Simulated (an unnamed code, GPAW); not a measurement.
# Polarisability and absorbance of two-dimensional HgBr2 (model structure)

A sheet has no bulk dielectric constant, so the results for HgBr2 (model structure) are given per area. The cell was made here by substitution or stacking, whether or not such a phase is known. The cell is first relaxed with the unnamed code.

Program: GPAW 26.7.0. Level of theory: DFT, RPBE, plane-wave PAW (GPAW data sets), scalar-relativistic, RPA, optical limit. Results are calculated unless marked as measured.

### Step 1. Starting point

The cell holds 3 atoms: 1 Hg and 2 Br. Cell: a = 3.839 Å, b = 3.839 Å, c = 29.848 Å, α = 90.0°, β = 90.0°, γ = 60.0°. All Cd replaced by Hg in a single layer of CdBr2. Vacuum lies along c. The height across the vacuum is the one that the program set for its solve, not the one typed.

Coordinates:

```cif
data_structure
_symmetry_space_group_name_H-M 'P 1'
_symmetry_Int_Tables_number 1
_cell_length_a 3.8389
_cell_length_b 3.8389
_cell_length_c 29.8483
_cell_angle_alpha 90.000
_cell_angle_beta 90.000
_cell_angle_gamma 60.000
_cell_volume 380.95
loop_
_atom_site_label
_atom_site_type_symbol
_atom_site_fract_x
_atom_site_fract_y
_atom_site_fract_z
_atom_site_occupancy
Hg1 Hg 0.66667 0.66667 0.32015 1
Br2 Br 0.00000 0.00000 0.37081 1
Br3 Br 0.33333 0.33333 0.26949 1
```

### Step 2. Relaxation

The structure was built or cut out here, so it is relaxed before any spectrum is computed.

This step: DFT, RPBE, plane-wave PAW, default files, scalar-relativistic, relaxation (unnamed code).

input.yaml

```yaml
crystal:
  lattice:
    - [3.838906247, -2.9e-09, 0.0]
    - [1.919453126, 3.3245903312, 0.0]
    - [0.0, 0.0, 19.11166667]
  atoms:
    - { symbol: Hg, position: [0.6666666667, 0.6666666667, 0.5] }
    - { symbol: Br, position: [0.0, 0.0, 0.57911793] }
    - { symbol: Br, position: [0.3333333333, 0.3333333333, 0.42088207] }
  periodic: [true, true, false]
kpoints:
  mp_grid: { grid: [7, 7, 1] }
scf:
  occupations: { method: fermi_dirac, width: 0.05 }
hamiltonian:
  xc: rpbe
output:
  forces: true
  stress: true
relax:
  f_tol: 0.02
  max_steps: 50
  cell: {}
```

Started as:

```
$ dft run input.yaml --threads 1 --pin off --max-ram 4096MiB --backend cpu --events-out ev --progress --plain --runs-dir out
```

Numbers of over 12 decimals in the logs are rounded to 6 here.

Log:

```text
Warning: crystal.periodic: the lattice vector that does not repeat stood 0.000° off the slab's normal, 19.112 Å along it as the deck builds it. The run solves the slab on a vector along the normal, 29.848 Å long, with every atom where it was (on the deck's vector they left 16.09 Å outside them, and the widest stretch free of ions among them is 1.51 Å). A fractional position that the run reports is one of the run's ce [...]
crystal.periodic: the lattice vector that does not repeat stood 0.000° off the slab's normal, 19.112 Å along it as the deck builds it. The run solves the slab on a vector along the normal, 29.848 Å long, with every atom where it was (on the deck's vector they left 16.09 Å outside them, and the widest stretch free of ions among them is 1.51 Å). A fractional position that the run reports is one of the run's cell, which [...]
Engine: dft, aarch64-unknown-linux-gnu
Pseudopotentials: kind: paw
Pseudopotential: Hg, paw, valence charge 20, recommended cutoff 420 eV (normal), Hg.paw
Pseudopotential: Br, paw, valence charge 7, recommended cutoff 420 eV (normal), Br.paw
Functional definition: RPBE
  parameter kappa = 0.804
  parameter beta = 0.066725
  exchange = rpbe_x(kappa = kappa, mu = beta*pi^2/3)
  correlation = pbe_c(beta = beta)
Crystal: 3 atoms, lattice volume = 380.948 Å³
Basis set: ecut = 420 eV, 7395 PW (Γ), exchange–correlation on 54×54×400 points (8 copies of the dense FFT grid, shifted against one another)
Bands: 21, of which v1, the nominal top of the filled ones, is band 17 counted from 1 (16 counted from 0)
Symmetry: 12 space group operations
Space group: P-3m1 (ITA 164), of the structure as read, at distance tolerance 7.2e-5 Å
k-points: 8 of 49
Non-local potential: Hg, projectors of the file, l = 0: 3, l = 1: 2, l = 2: 2, l = 3: 1
Non-local potential: Br, projectors of the file, l = 0: 2, l = 1: 2, l = 2: 2
PAW form: soft (Blöchl's): semilocal exchange-correlation on the pseudo side does not see the compensation charge
PAW frozen core: Hg, regenerated for the run's functional, and the local potential with it (the file was generated under x = pbe(κ = 0.804, μ = 0.219515), c = pbe(β = 0.066725))
PAW frozen core: Br, regenerated for the run's functional, and the local potential with it (the file was generated under x = pbe(κ = 0.804, μ = 0.219515), c = pbe(β = 0.066725))
PAW one-centre angular grid: Hg, 590 points (default); XC on 64 Gauss nodes
PAW one-centre angular grid: Br, 110 points (default); XC on 64 Gauss nodes
Initial density: superposition of atomic densities (neutral atoms: chi_scale 0, normalization atom), corrected by the library's trained network
Initial wavefunctions: pseudopotential atomic-orbital guess
Functional: x = rpbe, c = pbe(β = 0.066725)
SCF iter   1: F=—  HF=-19407.623664 eV  |F-HF|=—  |Δ(HF+E_count)|=         —  Δρ=9.54e-4  dr2=3.74e-3  ethr=1.77e-3  ⟨swp⟩=17.5  Hψ=1605  notcnv=0
preconditioner: auto → none  [insulator: Δε(μ)=2.601 eV  Ē_g=11.422 eV  σ=0.050 eV  W_gap=1.00  n_scr=16 (ndim 8)  ℏωp=9.7 eV  f_vac=0.772  D(μ)=0.00/eV (n_scr^D=0)  ε∞_Penn≈1.7]
SCF iter   2: F=—  HF=-19407.626998 eV  |F-HF|=—  |Δ(HF+E_count)|=   3.33e-3  Δρ=4.79e-4  dr2=1.15e-3  ethr=1.10e-5  ⟨swp⟩=3.6  Hψ=554  notcnv=0
SCF iter   3: F=—  HF=-19407.627008 eV  |F-HF|=—  |Δ(HF+E_count)|=   1.03e-5  Δρ=2.68e-4  dr2=2.13e-4  ethr=3.37e-6  ⟨swp⟩=3.2  Hψ=305  notcnv=0
SCF iter   4: F=—  HF=-19407.627158 eV  |F-HF|=—  |Δ(HF+E_count)|=   1.50e-4  Δρ=1.26e-4  dr2=4.80e-5  ethr=6.26e-7  ⟨swp⟩=3.0  Hψ=364  notcnv=0
SCF iter   5: F=—  HF=-19407.627161 eV  |F-HF|=—  |Δ(HF+E_count)|=   2.81e-6  Δρ=3.33e-5  dr2=4.99e-6  ethr=1.41e-7  ⟨swp⟩=3.0  Hψ=326  notcnv=0
SCF iter   6: F=—  HF=-19407.627162 eV  |F-HF|=—  |Δ(HF+E_count)|=   1.76e-6  Δρ=8.24e-6  dr2=2.34e-7  ethr=1.47e-8  ⟨swp⟩=3.1  Hψ=351  notcnv=0
SCF iter   7: F=-19407.627163 eV  HF=-19407.627163 eV  |F-HF|=1.38e-8  |Δ(HF+E_count)|=   1.52e-7  Δρ=1.77e-6  dr2=7.58e-9  ethr=2.94e-10  ⟨swp⟩=7.4  Hψ=887  notcnv=0
SCF 1 converged in 7 iterations: F = -19407.627163 eV  dr2 = 7.58e-9
  greatest PAW one-centre occupation: 1.000 electrons in one spin orbital (limit 2), on the Hg atom at site 0 (counted from 0), in its partial waves of l = 0
relax step   1: F+E_penalty+E_count = -19407.62716261 eV  Δ(F+E_penalty+E_count) = +0.000e0 eV  max|allowed force component| = 1.787e0 eV/Å  Δτ_max = 0.0000 Å  P = +8.882 N/m  Ω = 380.948 Å³  fix = [c, alpha, beta]  reactions: c +0.000 N/m  (7 SCF iters, dr2 threshold 1.00e-7 eV, accepted)
Crystal: 3 atoms, lattice volume = 392.581 Å³
Basis set: ecut = 420 eV, 7803 PW (Γ), exchange–correlation on 54×54×400 points (8 copies of the dense FFT grid, shifted against one another)
Initial density: handed on by an earlier stage of this run
Initial wavefunctions: those handed on with the density
iter 1 solved again at ethr=6.66e-5 eV; its pass at ethr=3.10e-3 eV (dr2=2.26e-2 eV) is discarded
SCF iter   1: F=—  HF=-19408.147547 eV  |F-HF|=—  |Δ(HF+E_count)|=         —  Δρ=2.11e-3  dr2=2.25e-2  ethr=6.66e-5  ⟨swp⟩=3.4  Hψ=1441  notcnv=0
preconditioner: auto → none  [insulator: Δε(μ)=2.236 eV  Ē_g=10.848 eV  σ=0.050 eV  W_gap=1.00  n_scr=16 (ndim 8)  ℏωp=9.6 eV  f_vac=0.761  D(μ)=0.00/eV (n_scr^D=0)  ε∞_Penn≈1.8]
SCF iter   2: F=—  HF=-19408.144073 eV  |F-HF|=—  |Δ(HF+E_count)|=   3.47e-3  Δρ=1.01e-3  dr2=5.54e-3  ethr=6.60e-5  ⟨swp⟩=2.4  Hψ=257  notcnv=0
SCF iter   3: F=—  HF=-19408.143930 eV  |F-HF|=—  |Δ(HF+E_count)|=   1.43e-4  Δρ=5.58e-4  dr2=2.04e-3  ethr=1.63e-5  ⟨swp⟩=2.6  Hψ=312  notcnv=0
SCF iter   4: F=—  HF=-19408.143795 eV  |F-HF|=—  |Δ(HF+E_count)|=   1.35e-4  Δρ=1.65e-4  dr2=6.68e-5  ethr=5.99e-6  ⟨swp⟩=3.1  Hψ=263  notcnv=0
SCF iter   5: F=—  HF=-19408.143817 eV  |F-HF|=—  |Δ(HF+E_count)|=   2.20e-5  Δρ=5.04e-5  dr2=6.42e-6  ethr=1.97e-7  ⟨swp⟩=2.9  Hψ=316  notcnv=0
SCF iter   6: F=-19408.143825 eV  HF=-19408.143824 eV  |F-HF|=2.16e-7  |Δ(HF+E_count)|=   7.38e-6  Δρ=7.26e-6  dr2=1.92e-7  ethr=8.82e-10  ⟨swp⟩=6.0  Hψ=1047  notcnv=0
SCF 2 converged in 6 iterations: F = -19408.143825 eV  dr2 = 1.92e-7
relax step   2: F+E_penalty+E_count = -19408.14382466 eV  Δ(F+E_penalty+E_count) = -5.167e-1 eV  max|allowed force component| = 2.389e-1 eV/Å  Δτ_max = 0.1950 Å  P = +3.558 N/m  Ω = 392.581 Å³  energy of the carried Pulay correction = -3.929e-4 eV  fix = [c, alpha, beta]  reactions: c +0.000 N/m  (6 SCF iters, dr2 threshold 3.00e-7 eV, accepted)
Crystal: 3 atoms, lattice volume = 421.412 Å³
Basis set: ecut = 420 eV, 8271 PW (Γ), exchange–correlation on 54×54×400 points (8 copies of the dense FFT grid, shifted against one another)
iter 1 solved again at ethr=2.04e-5 eV; its pass at ethr=3.10e-3 eV (dr2=6.94e-3 eV) is discarded
SCF iter   1: F=—  HF=-19408.285783 eV  |F-HF|=—  |Δ(HF+E_count)|=         —  Δρ=1.11e-3  dr2=6.96e-3  ethr=2.04e-5  ⟨swp⟩=3.0  Hψ=1407  notcnv=0
preconditioner: auto → none  [insulator: Δε(μ)=2.100 eV  Ē_g=10.726 eV  σ=0.050 eV  W_gap=1.00  n_scr=16 (ndim 8)  ℏωp=9.2 eV  f_vac=0.767  D(μ)=0.00/eV (n_scr^D=0)  ε∞_Penn≈1.7]
SCF iter   2: F=—  HF=-19408.284725 eV  |F-HF|=—  |Δ(HF+E_count)|=   1.06e-3  Δρ=5.13e-4  dr2=1.71e-3  ethr=2.04e-5  ⟨swp⟩=2.1  Hψ=219  notcnv=0
SCF iter   3: F=—  HF=-19408.284519 eV  |F-HF|=—  |Δ(HF+E_count)|=   2.06e-4  Δρ=2.80e-4  dr2=4.18e-4  ethr=5.02e-6  ⟨swp⟩=2.6  Hψ=250  notcnv=0
SCF iter   4: F=—  HF=-19408.284523 eV  |F-HF|=—  |Δ(HF+E_count)|=   3.67e-6  Δρ=9.48e-5  dr2=2.05e-5  ethr=1.23e-6  ⟨swp⟩=2.6  Hψ=264  notcnv=0
SCF iter   5: F=—  HF=-19408.284500 eV  |F-HF|=—  |Δ(HF+E_count)|=   2.25e-5  Δρ=2.75e-5  dr2=3.06e-6  ethr=6.03e-8  ⟨swp⟩=3.8  Hψ=405  notcnv=0
SCF iter   6: F=-19408.284501 eV  HF=-19408.284501 eV  |F-HF|=5.99e-9  |Δ(HF+E_count)|=   6.49e-7  Δρ=3.21e-6  dr2=5.87e-8  ethr=8.82e-10  ⟨swp⟩=5.4  Hψ=935  notcnv=0
SCF 3 converged in 6 iterations: F = -19408.284501 eV  dr2 = 5.87e-8
relax step   3: F+E_penalty+E_count = -19408.28450114 eV  Δ(F+E_penalty+E_count) = -1.407e-1 eV  max|allowed force component| = 7.103e-2 eV/Å  Δτ_max = 0.0411 Å  P = +1.649 N/m  Ω = 421.412 Å³  energy of the carried Pulay correction = -1.318e-3 eV  fix = [c, alpha, beta]  reactions: c +0.000 N/m  (6 SCF iters, dr2 threshold 3.00e-7 eV, accepted)
[...]
relax step   4: F+E_penalty+E_count = -19408.33939494 eV  Δ(F+E_penalty+E_count) = -5.489e-2 eV  max|allowed force component| = 2.746e-3 eV/Å  Δτ_max = 0.0582 Å  P = +0.238 N/m  Ω = 452.753 Å³  energy of the carried Pulay correction = -2.251e-3 eV  fix = [c, alpha, beta]  reactions: c +0.000 N/m  (6 SCF iters, dr2 threshold 3.00e-7 eV, accepted)
[...]
relax step   5: F+E_penalty+E_count = -19408.34079461 eV  Δ(F+E_penalty+E_count) = -1.400e-3 eV  max|allowed force component| = 1.551e-3 eV/Å  Δτ_max = 0.0126 Å  P = +0.011 N/m  Ω = 458.881 Å³  energy of the carried Pulay correction = -2.425e-3 eV  fix = [c, alpha, beta]  reactions: c +0.000 N/m  (5 SCF iters, dr2 threshold 8.34e-8 eV, accepted)
[...]
relax step   6: F+E_penalty+E_count = -19408.34365194 eV  Δ(F+E_penalty+E_count) = -2.857e-3 eV  max|allowed force component| = 1.768e-3 eV/Å  Δτ_max = 0.0000 Å  P = +0.061 N/m  Ω = 458.881 Å³  fix = [c, alpha, beta]  reactions: c +0.000 N/m  stress off target by 6.11e-2 N/m on what of the cell is left free  SCF on the basis re-selected at this cell (its energy is not comparable with the rows above)  (8 SCF iters)
[...]
relax step   7: F+E_penalty+E_count = -19408.34374715 eV  Δ(F+E_penalty+E_count) = -9.521e-5 eV  max|allowed force component| = 2.744e-4 eV/Å  Δτ_max = 0.0040 Å  P = +0.015 N/m  Ω = 460.481 Å³  energy of the carried Pulay correction = -3.855e-5 eV  fix = [c, alpha, beta]  reactions: c +0.000 N/m  (5 SCF iters, dr2 threshold 5.50e-9 eV, accepted)
iter 1 solved again at ethr=1.92e-6 eV; its pass at ethr=3.10e-3 eV (dr2=6.53e-4 eV) is discarded
SCF iter   1: F=—  HF=-19408.343198 eV  |F-HF|=—  |Δ(HF+E_count)|=         —  Δρ=3.42e-5  dr2=1.24e-7  ethr=1.92e-6  ⟨swp⟩=4.2  Hψ=1999  notcnv=0
eigensolver tolerance schedule: the retry pair's looser diagonalisation over-reported the residual by 5273.08 of it (diagonalisation noise at an unbounded share of the residual, at the tolerance the schedule requests for it); recorded, not acted on — ethr = c·dr2/N_el stays at c = 1.0e-1
preconditioner: auto → Resta (q_TF=auto, 1.767 Å⁻¹)  ε∞=1.7  [insulator: Δε(μ)=2.006 eV  Ē_g=10.569 eV  σ=0.050 eV  W_gap=1.00  n_scr=34 (ndim 8)  ℏωp=8.8 eV  f_vac=0.773  D(μ)=0.00/eV (n_scr^D=0)  ε∞_Penn≈1.7  vacuum switching on, ρ_ref=8.1e-3 e/Å³]
SCF iter   2: F=—  HF=-19408.343456 eV  |F-HF|=—  |Δ(HF+E_count)|=   2.58e-4  Δρ=1.71e-5  dr2=3.09e-8  ethr=3.64e-10  ⟨swp⟩=5.0  Hψ=600  notcnv=0
SCF iter   3: F=—  HF=-19408.343782 eV  |F-HF|=—  |Δ(HF+E_count)|=   3.27e-4  Δρ=1.33e-6  dr2=5.16e-9  ethr=9.10e-11  ⟨swp⟩=3.1  Hψ=332  notcnv=0
SCF iter   4: F=—  HF=-19408.343788 eV  |F-HF|=—  |Δ(HF+E_count)|=   5.95e-6  Δρ=5.17e-7  dr2=4.79e-10  ethr=1.52e-11  ⟨swp⟩=3.0  Hψ=274  notcnv=0
SCF iter   5: F=—  HF=-19408.343790 eV  |F-HF|=—  |Δ(HF+E_count)|=   1.84e-6  Δρ=1.59e-7  dr2=1.32e-10  ethr=1.41e-12  ⟨swp⟩=3.6  Hψ=402  notcnv=0
SCF iter   6: F=-19408.343790 eV  HF=-19408.343790 eV  |F-HF|=1.02e-9  |Δ(HF+E_count)|=   2.47e-7  Δρ=3.95e-8  dr2=1.17e-11  ethr=1.00e-12  ⟨swp⟩=7.6  Hψ=1137  notcnv=0
SCF 8 converged in 6 iterations: F = -19408.343790 eV  dr2 = 1.17e-11
relax step   8: F+E_penalty+E_count = -19408.34379032 eV  Δ(F+E_penalty+E_count) = -4.317e-5 eV  max|allowed force component| = 2.716e-4 eV/Å  Δτ_max = 0.0000 Å  P = +0.015 N/m  Ω = 460.481 Å³  fix = [c, alpha, beta]  reactions: c +0.000 N/m  stress off target by 1.51e-2 N/m on what of the cell is left free  SCF on the basis re-selected at this cell (its energy is not comparable with the rows above)  (6 SCF iters)
basis re-selected at this cell: Δ(F+E_penalty+E_count) = -4.317e-5 eV, ΔP = -0.000 N/m vs the last step (what re-selecting the basis moved, of the pressure what is left beyond the Pulay correction that the steps carried, after the strain that the cell walked since its last selection, with what the two solves' SCF thresholds leave and, on support functions, any second-order correction that the steps lacked; it is no m [...]
SCF converged after 6 iterations
Free energy (F): -19408.343790 eV
Harris-Foulkes:  -19408.343790 eV  (|F-HF|=1.02e-9)
Internal energy: -19408.343790 eV  (E = F + TS)
E sigma→0 (E₀):  -19408.343790 eV
Fermi energy:    -6.014431 eV
--- Per-component energies (eV) ---
  E_band       = -953.981798
  E_kinetic    = 865.557657
  E_local      = -45489.489509  (includes V_loc(G=0)·N_el)
  E_nonlocal   = 213.492068
  E_hartree    = 22191.699891
  E_xc         = -747.258610
  E_vxc        = -463.841180  (∫ρ·V_xc dr)
  E_paw        = -14464.003174  (= ΣΔE_a)
  E_vpaw       = -463.101439  (= ΣTr[D̂ρ^β])
  E_aug_tail   = 0.000941  (compensation charges beyond the density's cutoff)
  E_ewald      = 18021.833327
  E_core_change = -0.176380  (= ΣΔE_core)
  E_smearing   = -0.000000  (= −TS)
  E_closure    = 0.000000  (closes the sum)
  Σ components = -19408.343790   (vs F -19408.343790, Δ=0.00e0)
--- Forces (eV/Å), atoms counted from 1 ---
  atom   1  Hg    -0.00000000    -0.00000000     0.00000000
  atom   2  Br    -0.00000000     0.00000000     0.00027164
  atom   3  Br     0.00000000     0.00000000    -0.00027164
  max |Σ_I F_I| component: 3.70e-17 eV/Å
--- 2D stress c σ (N/m, compression-positive) ---
        0.015110      -0.000000       0.000000
       -0.000000       0.015110       0.000000
        0.000000       0.000000       0.000000
  P = ½ c Tr σ = 0.0151 N/m
--- Relaxed structure (6 steps of the walk, 6 accepted, 2 SCFs on fresh bases) ---
  F+E_penalty+E_count = -19408.34379032 eV   max|allowed force component| = 2.716e-4 eV/Å   (the final SCF, on the basis selected at the relaxed cell)
  cell:  # Å, volume = 460.4805 Å³
    - [4.220661, -3.181103792306506e-9, 0]
    - [2.110331, 3.655200, 0]
    - [0, 0, 29.848302]
  atoms:
    - { symbol: Hg, position: [0.666667, 0.666667, 0.320147] }
    - { symbol: Br, position: [4.40149309308242e-19, -8.802986197656619e-19, 0.373455] }
    - { symbol: Br, position: [0.333333, 0.333333, 0.266838] }
```

It took 27 s on 1 thread of Arm Neoverse V2, shared host; peak memory 0.53 GiB.

With the open boundary the program solves in a cell lengthened to 29.8 Å along the normal; volumes below are of that cell.

Relaxation path:

```
step  energy less that of the first step (eV)  largest force component (eV/Å)  volume (Å³)
   1                                   0.0000                          1.7869       380.95
   2                                  -0.5167                          0.2389       392.58
   3                                  -0.6573                          0.0710       421.41
   4                                  -0.7122                          0.0027       452.75
   5                                  -0.7136                          0.0016       458.88
  6*                                  -0.7165                          0.0018       458.88
   7                                  -0.7166                          0.0003       460.48
  8*                                  -0.7166                          0.0003       460.48
```

Relaxation steps marked * repeat the geometry before them on a plane-wave basis chosen anew for their cell, so energy and pressure can jump there.

Forces are held to the 12 operations that the run works with; a distortion that breaks them can't arise in this run.

```
cell as run  before  after  change
      a (Å)   3.839  4.221  +9.9 %
      b (Å)   3.839  4.221  +9.9 %
```

The atoms that moved most (Å, along periodic axes as changes of fractional coordinates times the final cell, across vacuum about the mean position):

```
atom     dx     dy      dz  length
 Br3  0.000  0.000  -0.079   0.079
 Br2  0.000  0.000   0.079   0.079
```

The relaxed structure:

```xyz
3
Lattice="4.2207 0.0000 0.0000 2.1103 3.6552 0.0000 0.0000 0.0000 29.8483" Properties=species:S:1:pos:R:3
Hg    4.2207    2.4368    9.5558
Br    0.0000    0.0000   11.1470
Br    2.1103    1.2184    7.9647
```

The relaxation ends with a largest force component of 2.7e-4 eV/Å.

[end of part 1 of 2]

[Machine, clock and banner lines and Python warnings are left out of the logs.]

[Logs are printed without paths, hosts, clocks, repeated set-up lines and the standing remarks that a program may print on its own settings, such as how far it seeks lower states.]

[Hosts, paths, dates, database ids (printed as entryN), source tags and the programs' standing remarks are cut or masked in the printed files.]
